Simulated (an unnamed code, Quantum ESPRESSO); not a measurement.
**PbSe (Pm-3m): faulty phonon inputs**

What do faulty inputs do to a phonon run on PbSe (Pm-3m)?

Method: DFT LDA, scalar-relativistic, plane waves, PseudoDojo norm-conserving pseudopotentials, in Quantum ESPRESSO 7.5.

## Step 1: The starting structure

It takes space group Pm-3m (No. 221, cubic). The conventional cell has a = 3.669 Å, b = 3.669 Å, c = 3.669 Å, α = 90.00°, β = 90.00°, γ = 90.00°. Nearest to Pb lie 8 Se at 3.18 Å. Nearest to Se lie 8 Pb at 3.18 Å. Farther neighbours and most contacts between anions are not listed.

## Step 2: Ground state

Perturbation theory inherits every error of the wavefunctions, so the threshold is set near the limit of the arithmetic. Occupations are smeared.

File scf.in:

```
&CONTROL
  calculation = 'scf'
  prefix      = 'x'
  outdir      = './tmp'
  pseudo_dir  = './pseudo'
  tprnfor     = .true.
  tstress     = .true.
/
&SYSTEM
  ibrav       = 1
  celldm(1)   = 6.93376448
  nat         = 2
  ntyp        = 2
  ecutwfc     = 86.0
  occupations = 'smearing'
  smearing    = 'mv'
  degauss     = 0.02
/
&ELECTRONS
  conv_thr         = 1.0d-12
  mixing_beta      = 0.7
  electron_maxstep = 100
/
ATOMIC_SPECIES
 Pb    207.2000  Pb.upf
 Se     78.9710  Se.upf
ATOMIC_POSITIONS crystal
 Pb     0.000000000   0.000000000   0.000000000
 Se     0.500000000   0.500000000   0.500000000
K_POINTS automatic
 8 8 8 0 0 0
```

The run is started by

```console
$ OMP_NUM_THREADS=1 mpirun -n 4 pw.x -nk 4 -in scf.in > scf.out
```

The program printed:

```text
[banners, grids, parts of the stress and lines that vanish by symmetry left out]
Program PWSCF v.7.5
     bravais-lattice index     =            1
     lattice parameter (alat)  =       6.9338  a.u.
[...]
kinetic-energy cutoff     =      86.0000  Ry
     charge density cutoff     =     344.0000  Ry
     scf convergence threshold =      1.0E-12
[...]
Exchange-correlation= SLA  PW   NOGX NOGC
                           (   1   4   0   0   0   0   0)
[...]
48 Sym. Ops., with inversion, found
[...]
number of k points=    35  Marzari-Vanderbilt smearing, width (Ry)=  0.0200
[...]
End of self-consistent calculation
[...]
the Fermi energy is    11.1418 ev
!    total energy              =    -382.93240958 Ry
[...]
convergence has been achieved in  11 iterations
[...]
atom    1 type  1   force =     0.00000000    0.00000000    0.00000000
     atom    2 type  2   force =     0.00000000    0.00000000    0.00000000
     Total force =     0.000000     Total SCF correction =     0.000000
[...]
total   stress  (Ry/bohr**3)                   (kbar)     P=       -0.03
[...]
XML data file, charge density, pseudopotentials, collected wavefunctions

   JOB DONE.
```

It took 17 s on 4 MPI ranks of Arm Neoverse V1, shared host.

Numbers from this step:

```
volume per atom   : 24.70 Å³
pressure          : -0.003000 GPa
gap on the k-mesh : 0 eV
```

The cell stands at -0.0030 GPa, close enough for phonons.

## Step 3: Linear response at Γ

At q = 0 one unit cell holds all displacements; symmetry groups them into irreducible representations that are solved one by one. With smeared occupations no response to a homogeneous field can be asked.

File ph.in:

```
phonons
&INPUTPH
  prefix       = 'x'
  outdir       = './tmp'
  fildyn       = 'g.dyn'
  tr2_ph       = 1.0d-18
  alpha_mix(1) = 0.4
  nmix_ph      = 8
/
0.000000000000 0.000000000000 0.000000000000
```

The run is started by

```console
$ OMP_NUM_THREADS=1 mpirun -n 4 ph.x -nk 4 -in ph.in > ph.out
```

The program printed:

```text
[banners, grids, parts of the stress and lines that vanish by symmetry left out]
[banner, memory and clock lines left out]
Program PHONON v.7.5

     ./tmp/x.save/

     IMPORTANT: XC functional enforced from input :
     Exchange-correlation= PW
                           (   1   4   0   0   0   0   0)
     Any further DFT definition will be discarded
     Please, verify this is what you really want

     G-vector sticks info

     Reading collected, re-writing distributed wavefunctions in ./tmp/

     Number and degeneracy of irreps per q-point
       N         xq(1)         xq(2)         xq(3)   N irreps
       1   0.000000000   0.000000000   0.000000000       2
        3   3

     Calculation of q =    0.0000000   0.0000000   0.0000000

     phonons

     bravais-lattice index     =            1
     lattice parameter (alat)  =       6.9338  a.u.
     unit-cell volume          =     333.3552 (a.u.)^3
     number of atoms/cell      =            2
     number of atomic types    =            2
     kinetic-energy cut-off    =      86.0000  Ry
     charge density cut-off    =     344.0000  Ry
     convergence threshold     =      1.0E-18
     beta                      =       0.4000
     number of iterations used =            8
     Exchange-correlation= PW
                           (   1   4   0   0   0   0   0)

     celldm(1)=    6.93376  celldm(2)=    0.00000  celldm(3)=    0.00000
     celldm(4)=    0.00000  celldm(5)=    0.00000  celldm(6)=    0.00000

     crystal axes: (cart. coord. in units of alat)
               a(1) = (  1.0000  0.0000  0.0000 )
               a(2) = (  0.0000  1.0000  0.0000 )
               a(3) = (  0.0000  0.0000  1.0000 )

     reciprocal axes: (cart. coord. in units 2 pi/alat)
               b(1) = (  1.0000  0.0000  0.0000 )
               b(2) = (  0.0000  1.0000  0.0000 )
               b(3) = (  0.0000  0.0000  1.0000 )

     Atoms inside the unit cell:

     Cartesian axes

     site n.  atom      mass           positions (alat units)
        1  Pb    207.2000   tau(    1) = (    0.00000    0.00000    0.00000  )
        2  Se     78.9710   tau(    2) = (    0.50000    0.50000    0.50000  )

     Computing dynamical matrix for
                    q = (   0.0000000   0.0000000   0.0000000 )

     49 Sym.Ops. (with q -> -q+G )

     G cutoff =  418.9256  (  35825 G-vectors)     FFT grid: ( 45, 45, 45)

     number of k points=    35  Marzari-Vanderbilt smearing, width (Ry)=  0.0200
                       cart. coord. in units 2pi/alat
        k(    1) = (   0.0000000   0.0000000   0.0000000), wk =   0.0039062
        k(    2) = (   0.0000000   0.0000000   0.1250000), wk =   0.0234375
        k(    3) = (   0.0000000   0.0000000   0.2500000), wk =   0.0234375
        [... further k-points left out ...]

     PseudoPot. # 1 for Pb read from file:
     ./pseudo/Pb.upf
     Pseudo is Norm-conserving + core correction, Zval = 14.0
     Using radial grid of 1638 points,  6 beta functions with:
                l(1) =   0
                l(2) =   0
                l(3) =   1
                l(4) =   1
                l(5) =   2
                l(6) =   2

     PseudoPot. # 2 for Se read from file:
     ./pseudo/Se.upf
     Pseudo is Norm-conserving + core correction, Zval = 16.0
     Using radial grid of 1198 points,  6 beta functions with:
                l(1) =   0
                l(2) =   0
                l(3) =   1
                l(4) =   1
                l(5) =   2
                l(6) =   2

     Mode symmetry, O_h (m-3m)  point group:

     Atomic displacements:
     There are    2 irreducible representations

     Representation     1      3 modes -  To be done

     Representation     2      3 modes -  To be done

     Alpha used in Ewald sum =   2.8000

     Representation #   1 modes #   1   2   3

     Self-consistent Calculation
      iter #   1   av.it.:   9.5
      thresh= 1.000E-02 alpha_mix =  0.400 |ddv_scf|^2 =  5.494E-06
      iter #   2   av.it.:  14.2
      thresh= 2.344E-04 alpha_mix =  0.400 |ddv_scf|^2 =  8.125E-08
      iter #   3   av.it.:  15.1
      thresh= 2.850E-05 alpha_mix =  0.400 |ddv_scf|^2 =  3.934E-09
      iter #   4   av.it.:  14.4
      thresh= 6.272E-06 alpha_mix =  0.400 |ddv_scf|^2 =  8.584E-10
      iter #   5   av.it.:  14.6
      thresh= 2.930E-06 alpha_mix =  0.400 |ddv_scf|^2 =  7.516E-12
      iter #   6   av.it.:  14.7
      thresh= 2.741E-07 alpha_mix =  0.400 |ddv_scf|^2 =  7.540E-14
      iter #   7   av.it.:  14.5
      thresh= 2.746E-08 alpha_mix =  0.400 |ddv_scf|^2 =  1.235E-14
      iter #   8   av.it.:  14.8
      thresh= 1.111E-08 alpha_mix =  0.400 |ddv_scf|^2 =  2.768E-16
      iter #   9   av.it.:  15.1
      thresh= 1.664E-09 alpha_mix =  0.400 |ddv_scf|^2 =  7.995E-19

     End of self-consistent calculation

     Convergence has been achieved

     Representation #   2 modes #   4   5   6

     Self-consistent Calculation
      iter #   1   av.it.:   7.4
      thresh= 1.000E-02 alpha_mix =  0.400 |ddv_scf|^2 =  2.243E-06
      iter #   2   av.it.:  13.9
      thresh= 1.498E-04 alpha_mix =  0.400 |ddv_scf|^2 =  1.239E-08
      iter #   3   av.it.:  14.5
      thresh= 1.113E-05 alpha_mix =  0.400 |ddv_scf|^2 =  1.752E-09
      iter #   4   av.it.:  14.5
      thresh= 4.185E-06 alpha_mix =  0.400 |ddv_scf|^2 =  1.417E-10
      iter #   5   av.it.:  14.6
      thresh= 1.190E-06 alpha_mix =  0.400 |ddv_scf|^2 =  2.828E-12
      iter #   6   av.it.:  14.3
      thresh= 1.682E-07 alpha_mix =  0.400 |ddv_scf|^2 =  4.550E-14
      iter #   7   av.it.:  14.3
      thresh= 2.133E-08 alpha_mix =  0.400 |ddv_scf|^2 =  5.011E-15
      iter #   8   av.it.:  15.1
      thresh= 7.079E-09 alpha_mix =  0.400 |ddv_scf|^2 =  7.849E-17
      iter #   9   av.it.:  14.7
      thresh= 8.860E-10 alpha_mix =  0.400 |ddv_scf|^2 =  3.288E-19

     End of self-consistent calculation

     Convergence has been achieved

     Number of q in the star =    1
     List of q in the star:
          1   0.000000000   0.000000000   0.000000000

     Diagonalizing the dynamical matrix

     q = (    0.000000000   0.000000000   0.000000000 )

 **************************************************************************
     freq (    1) =      -1.747685 [THz] =     -58.296487 [cm-1]
     freq (    2) =      -1.747685 [THz] =     -58.296487 [cm-1]
     freq (    3) =      -1.747685 [THz] =     -58.296487 [cm-1]
     freq (    4) =       0.081360 [THz] =       2.713891 [cm-1]
     freq (    5) =       0.081360 [THz] =       2.713891 [cm-1]
     freq (    6) =       0.081360 [THz] =       2.713891 [cm-1]
 **************************************************************************

     Mode symmetry, O_h (m-3m)  point group:

     freq (   1-   3) =        -58.3  [cm-1]   --> T_1u G_15  G_4- I
     freq (   4-   6) =          2.7  [cm-1]   --> T_1u G_15  G_4- I
```

Elapsed: 4.5 min, on 4 MPI ranks; 18 min of CPU time.

Read from the output:

| Item | Value |
| --- | --- |
| largest acoustic frequency at the zone centre before the sum rule | 2.71 cm⁻¹ |
| highest optical zone-centre mode (no LO-TO term) | -58.3 cm⁻¹ |
| lowest optical zone-centre mode | -58.3 cm⁻¹ |

The acoustic modes at Γ come out as far as 2.7 cm⁻¹ from zero, where they should vanish, a small numerical error. The lowest optical mode is imaginary, 58i cm⁻¹, an instability at this level and on this k mesh.

## Step 4: Linear response at Γ: no wavevector line

It starts from a fresh copy of the ground state of step 2.

File ph.in:

```
phonons
&INPUTPH
  prefix       = 'x'
  outdir       = './tmp'
  fildyn       = 'b.dyn'
  tr2_ph       = 1.0d-18
  alpha_mix(1) = 0.4
  nmix_ph      = 8
/
```

The program printed:

```text
[banner, memory and clock lines left out]
Program PHONON v.7.5

 %%%%%%%%%%%%%%%%%%%%%%%%%%%%%%%%%%%%%%%%%%%%%%%%%%%%%%%%%%%%%%%%%%%%%%%%%%%%%%
     Error in routine phq_readin (1):
     reading xq
 %%%%%%%%%%%%%%%%%%%%%%%%%%%%%%%%%%%%%%%%%%%%%%%%%%%%%%%%%%%%%%%%%%%%%%%%%%%%%%

     stopping ...
```

Elapsed: 0.49 s, on 4 MPI ranks.

The program refused the input: “Error in routine phq_readin (1): reading xq”.

The fault: no wavevector line.

Without ldisp the wavevector has to follow the namelist.

## Step 5: Linear response at Γ: ldisp without a mesh

A fault is put into the input on purpose.

It starts from a fresh copy of the ground state of step 2.

Edit ph.in of step 4 so:

```diff
@@ -8,2 +8,4 @@
   nmix_ph      = 8
+  ldisp        = .true.
 /
+0.000000000000 0.000000000000 0.000000000000
```

The program printed:

```text
[banner, memory and clock lines left out]
Program PHONON v.7.5

     ./tmp/x.save/

     IMPORTANT: XC functional enforced from input :
     Exchange-correlation= PW
                           (   1   4   0   0   0   0   0)
     Any further DFT definition will be discarded
     Please, verify this is what you really want

     G-vector sticks info

     Reading collected, re-writing distributed wavefunctions in ./tmp/

 %%%%%%%%%%%%%%%%%%%%%%%%%%%%%%%%%%%%%%%%%%%%%%%%%%%%%%%%%%%%%%%%%%%%%%%%%%%%%%
     Error in routine phq_readin (1):
     nq1, nq2, and nq3 must be greater than 0
 %%%%%%%%%%%%%%%%%%%%%%%%%%%%%%%%%%%%%%%%%%%%%%%%%%%%%%%%%%%%%%%%%%%%%%%%%%%%%%

     stopping ...
```

Wall time 0.81 s (4 MPI ranks).

The program refused the input: “Error in routine phq_readin (1): nq1, nq2, and nq3 must be greater than 0”.

The fault: ldisp without a mesh.

ldisp needs nq1, nq2 and nq3.

## Step 6: Results

```json
{
  "No wavevector line (ph.x)": "refused: Error in routine phq_readin (1): reading xq",
  "Ldisp without a mesh (ph.x)": "refused: Error in routine phq_readin (1): nq1, nq2, and nq3 must be greater than 0"
}
```

An error message ends the chain for no wavevector line and ldisp without a mesh.

[Host names and launcher messages were left out of these logs when they were recorded.]

[Logs are printed without paths, hosts, clocks, repeated set-up lines and the standing remarks that a program may print on its own settings, such as how far it seeks lower states.]

[Hosts, paths, dates, database ids (printed as entryN), source tags and the programs' standing remarks are cut or masked in the printed files.]
